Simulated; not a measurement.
# One crystal, many levels of theory: WS2 (layers cut from the bulk crystal)

Aim: the gap of WS2 (layers cut from the bulk crystal) at several levels of theory on one structure, with the time that each takes.

Main program and level: unnamed code; density functionals, hybrids and G0W0, plane waves, PAW.

This is a report of a sequence of runs, with most program output left out.

## 1. Set-up

The cell holds 6 atoms: 4 S and 2 W. Its edges and angles: a = 3.157 Å, b = 3.157 Å, c = 41.700 Å, α = 90.0°, β = 90.0°, γ = 120.0°. It derives from WS2. Regions: layer 1, 3 atoms (2 S and 1 W); layer 2, 3 atoms (2 S and 1 W). Vacuum lies along c.

Structure file:

```cif
data_structure
_symmetry_space_group_name_H-M 'P 1'
_symmetry_Int_Tables_number 1
_cell_length_a 3.1571
_cell_length_b 3.1571
_cell_length_c 41.7000
_cell_angle_alpha 90.000
_cell_angle_beta 90.000
_cell_angle_gamma 120.000
_cell_volume 359.95
loop_
_atom_site_label
_atom_site_type_symbol
_atom_site_fract_x
_atom_site_fract_y
_atom_site_fract_z
_atom_site_occupancy
S1 S 0.66667 0.33333 0.38926 1
W2 W 0.33333 0.66667 0.42706 1
S3 S 0.66667 0.33333 0.46482 1
S4 S 0.33333 0.66667 0.53518 1
W5 W 0.66667 0.33333 0.57294 1
S6 S 0.33333 0.66667 0.61074 1
```

The structure was relaxed with PBE-D3(BJ). The runs that relaxed it are not among those shown. Spin-orbit coupling is left out unless a step names it. The Coulomb interaction is cut off across the vacuum.

The logs state that the PAW files were generated under PBE.

## 2. PBE on the 9×9×1 mesh

Levels along a band path and on the mesh show where this functional puts the band edges.

This step: DFT, PBE, plane waves, PAW; PAW set soft_1.

Input file input.yaml:

```yaml
crystal:
  lattice:
    - [3.1571023011, 0.0, 0.0]
    - [-1.5785511505, 2.7341307951, 0.0]
    - [0.0, 0.0, 41.7]
  atoms:
    - { symbol: S, position: [0.6666666667, 0.3333333333, 0.3892577191] }
    - { symbol: W, position: [0.3333333333, 0.6666666667, 0.4270625379] }
    - { symbol: S, position: [0.6666666667, 0.3333333333, 0.4648236041] }
    - { symbol: S, position: [0.3333333333, 0.6666666667, 0.5351763959] }
    - { symbol: W, position: [0.6666666667, 0.3333333333, 0.5729374621] }
    - { symbol: S, position: [0.3333333333, 0.6666666667, 0.6107422809] }
  periodic: [true, true, false]
kpoints:
  mp_grid: { grid: [9, 9, 1] }
  band_path:
    path:
      - [0, 0, 0]
      - [0.5, 0, 0]
      - [0.3333333333333, 0.3333333333333, 0]
      - [0, 0, 0]
    npoints: 10
hamiltonian:
  xc: pbe
  pseudopotentials: { kind: paw, paw: { folder: soft_1 } }
scf:
  occupations: { method: fermi_dirac, width: 0.02 }
  n_extra_bands: 6
output:
  eigenvalues: true
  write_density: true
  write_potential: true
  elf: true
  volumetric_format: npy
```

Started as:

```bash
$ dft run input.yaml --threads 2 --pin off --max-ram 73728MiB --backend cuda --events-out ev --progress --plain --runs-dir out --devices 1 --max-vram 13GiB
```

Elapsed: 6.2 s, on 1 × NVIDIA H100 80GB HBM3 (shared by 6 runs) with 2 threads of AMD EPYC 7R13 (Zen 3), shared host; peak memory 1 GiB.

This step gave:

- filled bands: 26
- gap: 1.354 eV
- valence top at: Γ
- conduction bottom at: k = (0.167, 0.167, 0.000)
- least direct gap: 1.879 eV
- cell height: 41.70 Å
- thickness between outer atoms: 9.236 Å
- ionisation potential (top face): 5.266 eV
- electron affinity (top face): 3.912 eV

Over mesh and path the gap is 1.354 eV, from k = Γ to k = (0.167, 0.167, 0.000). The least direct gap found is 1.879 eV, at k = (0.333, 0.333, 0.000). On the 9×9×1 mesh alone the same run gives 1.451 eV, so that mesh misses an edge of PBE: 1.451 − 1.354 = +0.097 eV. The program's warnings for this run: xc potential rough in thin density.

## 3. PBE+SOC on the 9×9×1 mesh

This run has two-component orbitals with spin-orbit coupling.

This step: DFT, PBE with spin-orbit coupling, plane waves, PAW; PAW set soft_1.

input.yaml: that of step 2 with these lines changed.

```diff
@@ -17,18 +17,17 @@
     path:
-      - [0, 0, 0]
-      - [0.5, 0, 0]
-      - [0.3333333333333, 0.3333333333333, 0]
-      - [0, 0, 0]
-    npoints: 10
+      - [0.0, 0.0, 0.0]
+      - [0.5, 0.0, 0.0]
+      - [0.3333333333, 0.3333333333, 0.0]
+      - [0.1666666667, 0.1666666667, 0.0]
+    npoints: 1
 hamiltonian:
   xc: pbe
-  pseudopotentials: { kind: paw, paw: { folder: soft_1 } }
+  pseudopotentials: { kind: paw_fr, paw: { folder: soft_1 } }
 scf:
-  occupations: { method: fermi_dirac, width: 0.02 }
-  n_extra_bands: 6
+  occupations: { method: fixed }
+  n_extra_bands: 12
+magnetization:
+  noncollinear: true
+  spin_orbit: true
 output:
   eigenvalues: true
-  write_density: true
-  write_potential: true
-  elf: true
-  volumetric_format: npy
```

It took 4.5 s on 1 × NVIDIA H100 80GB HBM3 (shared by 6 runs) with 2 threads; peak memory 1 GiB.

Numbers from this step:

* gap: 1.291 eV
* valence top at: Γ
* conduction bottom at: k = (0.167, 0.167, 0.000)
* least direct gap: 1.669 eV
* cell height: 41.70 Å
* thickness between outer atoms: 9.236 Å
* ionisation potential (top face): 5.245 eV
* electron affinity (top face): 3.955 eV

Over mesh and listed points the gap is 1.291 eV, from k = Γ to k = (0.167, 0.167, 0.000). The least direct gap found is 1.669 eV, at k = (0.333, 0.333, 0.000). On the 9×9×1 mesh alone the same run gives 1.386 eV, so that mesh misses an edge of PBE+SOC: 1.386 − 1.291 = +0.095 eV. PBE+SOC against PBE: 1.291 − 1.354 = −0.063 eV, with the same mesh, set of files (read in its fully relativistic form for the spin-orbit run) and cutoff, and both edges at the same k points. The spin-orbit run sees mesh and listed points alone, so its gap is an upper bound: the coupling can move an edge off these points, and the change over the zone, its sign included where it is small, is not known.

## 4. HSE06 on the 9×9×1 mesh

HSE06 mixes in a quarter of exact exchange at short range.

This step: DFT, HSE06, plane waves, PAW; PAW set soft_1.

input.yaml: that of step 3 with these lines changed.

```diff
@@ -23,10 +23,7 @@
 hamiltonian:
-  xc: pbe
-  pseudopotentials: { kind: paw_fr, paw: { folder: soft_1 } }
+  xc: hse06
+  pseudopotentials: { kind: paw, paw: { folder: soft_1 } }
 scf:
   occupations: { method: fixed }
-  n_extra_bands: 12
-magnetization:
-  noncollinear: true
-  spin_orbit: true
+  n_extra_bands: 6
 output:
```

The job ended after 35 s (1 × NVIDIA H100 80GB HBM3 (shared by 6 runs) with 2 threads; peak memory 1.9 GiB).

This step gave:

- gap: 1.922 eV
- valence top at: Γ
- conduction bottom at: k = (0.167, 0.167, 0.000)
- least direct gap: 2.369 eV
- ionisation potential (top face): 5.668 eV
- electron affinity (top face): 3.746 eV
- exact-exchange fraction: 0.25

Over mesh and listed points the gap is 1.922 eV, from k = Γ to k = (0.167, 0.167, 0.000). The least direct gap found is 2.369 eV, at k = (0.333, 0.333, 0.000). On the 9×9×1 mesh alone the same run gives 2.000 eV, so that mesh misses an edge of HSE06: 2.000 − 1.922 = +0.078 eV. HSE06 against PBE: 1.922 − 1.354 = +0.568 eV, with the same mesh, files and cutoff, and both edges at the same k points.

## 5. G0W0@PBE, 9×9×1 mesh, 478 empty bands, screening to 70 eV, PAW set soft_1 files

G0W0 replaces the xc potential by a self-energy built once from the orbitals of the start. Levels are corrected in the window of bands that the input names, at points of the mesh.

This step: G0W0 on PBE, plane waves, PAW; PAW set soft_1.

input.yaml: that of step 4 with these lines changed.

```diff
@@ -15,11 +15,4 @@
   mp_grid: { grid: [9, 9, 1] }
-  band_path:
-    path:
-      - [0.0, 0.0, 0.0]
-      - [0.5, 0.0, 0.0]
-      - [0.3333333333, 0.3333333333, 0.0]
-      - [0.1666666667, 0.1666666667, 0.0]
-    npoints: 1
 hamiltonian:
-  xc: hse06
+  xc: pbe
   pseudopotentials: { kind: paw, paw: { folder: soft_1 } }
@@ -27,4 +20,8 @@
   occupations: { method: fixed }
-  n_extra_bands: 6
-output:
-  eigenvalues: true
+  convergence: { dr2_threshold: 1.0e-10 }
+gw:
+  n_empty_bands: 478
+  ecut_chi: 70.0
+  qp_bands: [v2, c2]
+  qp_kpoints: band_edges
+  screening: { model: contour_deformation }
```

The job ended after 58 s (1 × NVIDIA H100 80GB HBM3 (shared by 6 runs) with 2 threads; peak memory 2.4 GiB; 92 s of CPU time).

Numbers from this step:

- bands summed: 504
- plane waves in the screening matrix: 477
- G0W0 gap over the corrected points: 2.042 eV
- k of the valence top: 0, 0, 0
- k of the conduction bottom: 0.1111, 0.2222, 0
- starting gap on the mesh: 1.451 eV
- Z at the valence top: 0.7503
- Z at the conduction bottom: 0.7557
- least direct G0W0 gap over the corrected points: 2.544 eV

Over 9 of 12 irreducible mesh points the G0W0 gap is 2.042 eV, from k = Γ to k = (0.111, 0.222, 0.000). The PBE gap of this run on the mesh is 1.451 eV. The two states that bound the G0W0 gap lie that far apart at the start, so the correction of the gap is 2.042 − 1.451 = +0.591 eV.

## 6. The ladder

Each gap is the least one over the points named; times are wall times on shared hosts, not benchmarks. A G0W0 time includes the run's own self-consistent start. Runs with listed points see these and the mesh alone, so an edge that moves elsewhere is missed. Rows marked * are further runs, not shown as steps, whose inputs differ from the G0W0 step on the same start in the columns given; solver thresholds can differ too.

| level | mesh | files, cutoff | bands summed, screening | points | gap (eV) | valence top | conduction bottom | least direct gap (eV) | time |
| --- | --- | --- | --- | --- | --- | --- | --- | --- | --- |
| PBE | 9×9×1 | soft_1 PAW, 420 eV | - | mesh and path | 1.354 | Γ | (0.167, 0.167, 0.000) | 1.879 | 6.2 s |
| PBE+SOC | 9×9×1 | soft_1 PAW, 420 eV | - | mesh and listed points | 1.291 | Γ | (0.167, 0.167, 0.000) | 1.669 | 4.5 s |
| HSE06 | 9×9×1 | soft_1 PAW, 420 eV | - | mesh and listed points | 1.922 | Γ | (0.167, 0.167, 0.000) | 2.369 | 35 s |
| G0W0@PBE* | 9×9×1 | soft_1 PAW, 420 eV | 217, 38 eV | 9 of 12 irreducible mesh points | 2.000 | Γ | (0.111, 0.222, 0.000) | 2.568 | 23 s |
| G0W0@PBE | 9×9×1 | soft_1 PAW, 420 eV | 504, 70 eV | 9 of 12 irreducible mesh points | 2.042 | Γ | (0.111, 0.222, 0.000) | 2.544 | 58 s |

## 7. Summary of results

```
PBE, over mesh and path                                           : 1.354 eV
PBE+SOC, over mesh and listed points                              : 1.291 eV
HSE06, over mesh and listed points                                : 1.922 eV
G0W0@PBE (504 bands, 9×9×1), over 9 of 12 irreducible mesh points : 2.042 eV
known limits                                                      : finite bands, screening cutoff and k mesh; no spin-orbit coupling in G0W0; screening cutoff under 40 eV in some runs
```

The rows run from 1.291 eV (PBE+SOC) to 2.042 eV (G0W0@PBE (504 bands, 9×9×1)). They differ in bands and screening cutoff of G0W0 and the points over which the gap was sought as well as in level, so only pairs that share these are like for like. PBE+SOC against PBE: 1.291 − 1.354 = −0.063 eV, with the same mesh, set of files (read in its fully relativistic form for the spin-orbit run) and cutoff, and both edges at the same k points. The spin-orbit run sees mesh and listed points alone, so its gap is an upper bound: the coupling can move an edge off these points, and the change over the zone, its sign included where it is small, is not known. HSE06 against PBE: 1.922 − 1.354 = +0.568 eV, with the same mesh, files and cutoff, and both edges at the same k points. G0W0@PBE (504 bands, 9×9×1) moves the gap of its own start on the mesh by 2.042 − 1.451 = +0.591 eV, between the same two levels. Over mesh and path, PBE puts the conduction bottom at k = (0.167, 0.167, 0.000), where no G0W0 correction was computed. The G0W0 gap over the whole zone is therefore not known from this run; at its settings it can only be equal to or under the 2.042 eV found, and no correction is carried over from another point. For the start itself the gap is 1.354 eV over mesh and path and 1.451 eV on the mesh of the G0W0 run. What spin-orbit coupling does to the G0W0 levels was not computed, so no sum with the G0W0 gap is formed. For G0W0@PBE: from 217 bands and 38 eV to 504 bands and 70 eV the gap moves by 2.042 − 2.000 = +0.042 eV; bands and screening cutoff rise together, so their parts are not told apart. Two runs can't test a law of convergence, so the limit is not known. The G0W0 runs are scalar-relativistic. No pair of G0W0 runs that differ in the mesh alone is shown (9×9×1 is a supercell whose nearest images lie 28 Å apart), so the error from the mesh is not known here. G0W0 is shown with one set of atomic data (soft_1 PAW), so the error from the files is not known here. A screening cutoff under 40 eV is crude: G0W0@PBE with 217 bands at 38 eV.

[Paths, hosts, dates, memory and timing lines, banners, echoed tables and standing remarks are left out of the program output.]

[Logs are printed without paths, hosts, clocks, repeated set-up lines and the standing remarks that a program may print on its own settings, such as how far it seeks lower states.]

[Runs of the session that timed out or met a known fault of the program may be left out.]

[Cells called generated may have been cut or substituted from an entry of the Crystallography Open Database or the Materials Project.]

[Hosts, paths, dates, database ids (printed as entryN), source tags and the programs' standing remarks are cut or masked in the printed files.]
